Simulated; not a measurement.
# Bands by layer and vacuum level of bilayer C3N4, part 3 of 3

How far below the vacuum do the levels of bilayer C3N4 lie, and where along the normal do they sit?

DFT, r2SCAN, plane-wave PAW, default files, scalar-relativistic.

So far, gap on the k-mesh (eV): step 2 (the crystal that the slab is cut from) 1.82.

## Step 5: A slab without images along the normal

Cutting the Coulomb interaction along the normal removes the images by another route.

input.yaml

```yaml
crystal:
  lattice:
    - [4.753909802, 0.0, 0.0]
    - [-2.376954901, 4.1170066559, 0.0]
    - [0.0, 0.0, 18.5800174523]
  atoms:
    - { symbol: "N", position: [0.5035100378, 0.4964899622, 0.5856330864] }
    - { symbol: "N", position: [0.5035100378, 0.0070200757, 0.5856330864] }
    - { symbol: "N", position: [0.9929799243, 0.4964899622, 0.5856330864] }
    - { symbol: C, position: [0.3533935657, 0.1766967828, 0.5856005282] }
    - { symbol: C, position: [0.8233032172, 0.1766967828, 0.5856005282] }
    - { symbol: C, position: [0.8233032172, 0.6466064343, 0.5856005282] }
    - { symbol: "N", position: [0.0, 0.0, 0.585346293] }
    - { symbol: "N", position: [0.8368015922, 0.1631984078, 0.4148287537] }
    - { symbol: "N", position: [0.8368015922, 0.6736031844, 0.4148287537] }
    - { symbol: "N", position: [0.3263968156, 0.1631984078, 0.4148287537] }
    - { symbol: C, position: [0.6860981066, 0.8430490533, 0.4148099131] }
    - { symbol: C, position: [0.1569509467, 0.8430490533, 0.4148099131] }
    - { symbol: C, position: [0.1569509467, 0.3139018934, 0.4148099131] }
    - { symbol: "N", position: [0.3333333333, 0.6666666667, 0.4144887938] }
  periodic: [true, true, false]
kpoints:
  mp_grid: { grid: [6, 6, 1] }
scf:
  occupations: { method: fermi_dirac, width: 0.02 }
  n_extra_bands: 12
hamiltonian:
  xc: r2scan
  pseudopotentials: { kind: paw }
output:
  forces: true
  write_potential: true
  volumetric_format: []
  dos:
    projected: true
    de: 0.05
    e_range: [-30, 12]
    method: { smearing: { sigma: 0.12, scheme: gaussian } }
```

Run with:

```bash
$ dft run input.yaml --threads 4 --pin off --max-ram 12288MiB --backend cpu --events-out ev --progress --plain --runs-dir out
```

Run time: 27 s. Hardware: 4 threads of Arm Neoverse N1, shared host; peak memory 1.8 GiB; 1.8 min of CPU time.

This step gave:

* Fermi energy: -3.806 eV
* gap on the k-mesh: 1.877 eV
* ionisation potential, upper face: 4.765 eV
* upper vacuum level less the lowest empty level (Kohn–Sham affinity): 2.888 eV
* ionisation potential, lower face: 4.728 eV

The DOS has structure finer than the step of the table below, so its rows give means over 1 eV, whole bins alone (the curve runs from -25.6 to 6.67 eV). Peaks (eV: height): total -9.5: 8.53, -7.8: 8.55, -2.0: 8.77, 2.5: 9.66; N 2p -7.8: 4.66, -4.7: 4.94, -2.0: 7.99, -0.4: 5.94; C 2p -9.5: 3.43, -7.8: 3.64, -7.3: 3.53, 2.5: 5.34; N 2s -21.6: 2.84, -19.3: 2.75, -18.4: 3.31, -18.1: 3.26; C 2s -23.3: 1.64, -22.9: 2.09, -21.6: 1.67, -13.6: 1.45.

Table of DOS by E, zero at the valence-band maximum; means over each step; values in states/eV/cell:

```
E (eV)   total    N 2p    C 2p     N 2s     C 2s
   -25       0       0       0        0        0
   -24   0.887  0.0621  0.0283    0.416    0.368
   -23    3.11   0.376   0.283     1.30     1.10
   -22    1.61   0.172   0.300    0.700    0.415
   -21    1.62   0.185   0.359    0.687    0.362
   -20    2.31   0.255   0.628    0.982    0.415
   -19    3.50   0.325    1.02     1.59    0.526
   -18    2.97  0.0933    1.23     1.57   0.0581
   -17       0       0       0   3.8e-6        0
   -16       0       0       0        0        0
   -15    1.13   0.557   0.248   0.0638    0.239
   -14    3.29    1.55   0.768    0.254    0.667
   -13    1.70   0.810   0.409    0.128    0.331
   -12    1.57   0.777   0.495   0.0881    0.189
   -11    2.48    1.25   0.838    0.122    0.243
   -10    2.56    1.34    1.06   0.0332    0.102
    -9    3.04    1.58    1.24   0.0567    0.111
    -8    5.07    2.71    2.16   0.0623   0.0645
    -7    4.25    2.43    1.56    0.205   0.0192
    -6    3.38    2.05   0.959    0.324  0.00897
    -5    2.83    1.84   0.539    0.409   0.0102
    -4    4.52    2.64    1.72    0.131  0.00294
    -3    2.45    1.85   0.207    0.347  0.00802
    -2    4.50    4.18   0.110    0.158  0.00326
    -1    2.93    2.38  0.0770    0.410   0.0163
     0    2.30    1.93  0.0380    0.280  0.00583
     1  2.0e-5  8.8e-6  1.1e-5        0        0
     2    2.40    1.01    1.31  0.00104   4.3e-4
     3    2.79    1.18    1.52   6.6e-4   4.3e-4
     4    1.66   0.631   0.817  0.00370  0.00900
     5    3.19   0.558   0.743   0.0319   0.0592
     6    3.85  0.0122   0.102   0.0993    0.134
```

From the valence-band maximum. Planar mean, electrostatic potential against z:

z (Å), planar mean, electrostatic potential (eV) and a bar from the least value:
```
        0        4.7 ##############################
        1        4.7 ##############################
        2        4.7 ##############################
        3        4.7 ##############################
        4        4.7 ##############################
        5        4.7 ##############################
        6        4.6 ##############################
        7       -0.8 ########################
        8      -17.4 ######
        9        4.1 #############################
       10        1.9 ###########################
       11      -23.4 
       12        3.6 #############################
       13        4.7 ##############################
       14        4.8 ##############################
       15        4.8 ##############################
       16        4.8 ##############################
       17        4.8 ##############################
       18        4.8 ##############################
       19        4.8 ##############################
       20        4.8 ##############################
       21        4.8 ##############################
       22        4.8 ##############################
       23        4.8 ##############################
       24        4.8 ##############################
       25        4.7 ##############################
       26        4.7 ##############################
       27        4.7 ##############################
       28        4.7 ##############################
       29        4.7 ##############################
       30        4.7 ##############################
```

Side by side:

```
                                                                quantity  this run  base run  difference
                                   ionisation potential, upper face (eV)    4.7649    4.7474      0.0175
upper vacuum level less the lowest empty level (Kohn–Sham affinity) (eV)    2.8881    2.8694      0.0187
                                                  gap on the k-mesh (eV)    1.8768    1.8780    -0.00118
```

The ionisation potential, upper vacuum level less the lowest empty level (Kohn–Sham affinity) and gap on the k-mesh move by 0.02 eV at most against the base run, so this change doesn't matter for them.

## Step 6: Constant-energy maps

Analysers record intensity over the zone at fixed energy, so the same weights are taken on a square grid of wave vectors.

Edit input.yaml of step 5 so:

```diff
@@ -20,3 +20,2 @@
     - { symbol: "N", position: [0.3333333333, 0.6666666667, 0.4144887938] }
-  periodic: [true, true, false]
 kpoints:
@@ -33,6 +32,16 @@
   volumetric_format: []
-  dos:
-    projected: true
-    de: 0.05
-    e_range: [-30, 12]
-    method: { smearing: { sigma: 0.12, scheme: gaussian } }
+  eigenstates:
+    kpoints:
+      - [0.2887883, -0.2603216, 0.0]
+      - [0.3776897, -0.3047723, 0.0]
+      - [0.4665912, -0.349223, 0.0]
+      - [-0.4445073, -0.3936738, 0.0]
+      - [-0.3556059, -0.4381245, 0.0]
+      - [-0.2667044, -0.4825752, 0.0]
+      # [... 73 more points ...]
+      - [-0.0889015, 0.0444507, 0.0]
+      - [0.0, 0.0, 0.0]
+    e_range: [-3.0, 1.5]
+    unfold:
+      supercell_matrix: [[1, 0, 0], [0, 1, 0], [0, 0, 1]]
+      layers: { axis: 3, edges: [0.199203, 0.45789, 0.542232, 0.543462, 0.800918] }
```

It took 1.9 min on 4 threads; peak memory 1.8 GiB; 7.7 min of CPU time.

This step gave:

- Fermi energy: -0.08730 eV
- gap on the k-mesh: 1.878 eV
- ionisation potential, upper face: 4.747 eV
- upper vacuum level less the lowest empty level (Kohn–Sham affinity): 2.869 eV
- ionisation potential, lower face: 4.747 eV

A(k, E = -0.30 eV), top over kx and ky. Zero: valence-band maximum; centre [0, 0, 0]; axes [1, 0, 0], [0, 1, 0].

Ten even steps from '0' (0.06 eV⁻¹) to '9' (3.12 eV⁻¹):
```
93000001410000039
91000001210000019
91000000200000019
93000001410000039
74210004940001247
11122359595322111
00016954445961000
00003839393830000
00002943134920000
00003839393830000
00016954445961000
11122359595322111
74210004940001247
93000001410000039
91000000200000019
91000001210000019
93000001410000039
```
Columns: kx (Å⁻¹) from -0.94 to 0.94; rows upwards: ky (Å⁻¹) from -0.94 to 0.94.

A(k, E = -0.80 eV), top over kx and ky. Zero: valence-band maximum; centre [0, 0, 0]; axes [1, 0, 0], [0, 1, 0].

Ten even steps from '0' (0.10 eV⁻¹) to '9' (3.10 eV⁻¹):
```
00194470007449100
00820191019102800
00820191019102800
00194470007449100
00013310001331000
10000001110000001
98200041014000289
11820020002002811
00260200000206200
11820020002002811
98200041014000289
10000001110000001
00013310001331000
00194470007449100
00820191019102800
00820191019102800
00194470007449100
```
Columns: kx (Å⁻¹) from -0.94 to 0.94; rows upwards: ky (Å⁻¹) from -0.94 to 0.94.

Levels are drawn here with a half width of 0.1 eV, so heights of A(k,E) don't compare between steps with other widths.

In the map at -0.30 eV the intensity peaks 1.25 Å⁻¹ from the map's centre (the map runs past the first zone), and 35 % of the points pass 30 % of that peak; the grid step of 0.12 Å⁻¹ is coarse against sharp contours.

## Step 7: Summary of results

* ionisation potential: 4.75 eV
* electron affinity (Kohn–Sham): 2.87 eV

**Reading.** The valence top of bilayer C3N4 lies 4.75 eV below the vacuum and the lowest empty level 2.87 eV. The gap on the path is direct at Γ. At 21.2 eV the valence spectrum has its highest listed peaks within 10.8 eV at 0.5 eV (N 2p), 2.1 eV (N 2p), 4.2 eV (N 2p), 7.6 eV (N 2p) and 9.4 eV (N 2p). At 1486.7 eV the valence spectrum has its highest listed peaks within 25.2 eV at 0.5 eV (N 2s), 2.8 eV (N 2s), 4.7 eV (N 2s), 19.2 eV (N 2s) and 23.0 eV (N 2s). The shell named is the one with most of the intensity, cross sections included, not always the one with most states there. In the main run, from 1486.7 eV towards hard X-rays the N 2s share grows by 10 points, as its cross section falls more slowly with photon energy than those of the shells it gains on. With Coulomb interaction cut along the normal, the ionisation potential stays within 0.02 eV. The structure comes from a computed Materials Project entry, not from a measurement. The slab is slightly polar and has no dipole correction: the values for both faces are one reading in the middle of a sloping vacuum, and the faces differ by about 0.05 eV. The affinity uses the Kohn–Sham gap, which is too small, so the true affinity is lower and the true ionisation potential usually higher.

[Logs are printed without paths, hosts, clocks, repeated set-up lines and the standing remarks that a program may print on its own settings, such as how far it seeks lower states.]

[Hosts, paths, dates, database ids (printed as entryN), source tags and the programs' standing remarks are cut or masked in the printed files.]

[Maps of the electrostatic potential energy from the program leave out the sawtooth potential of an applied field or a dipole correction, so their vacuum need not be flat; work functions include it.]
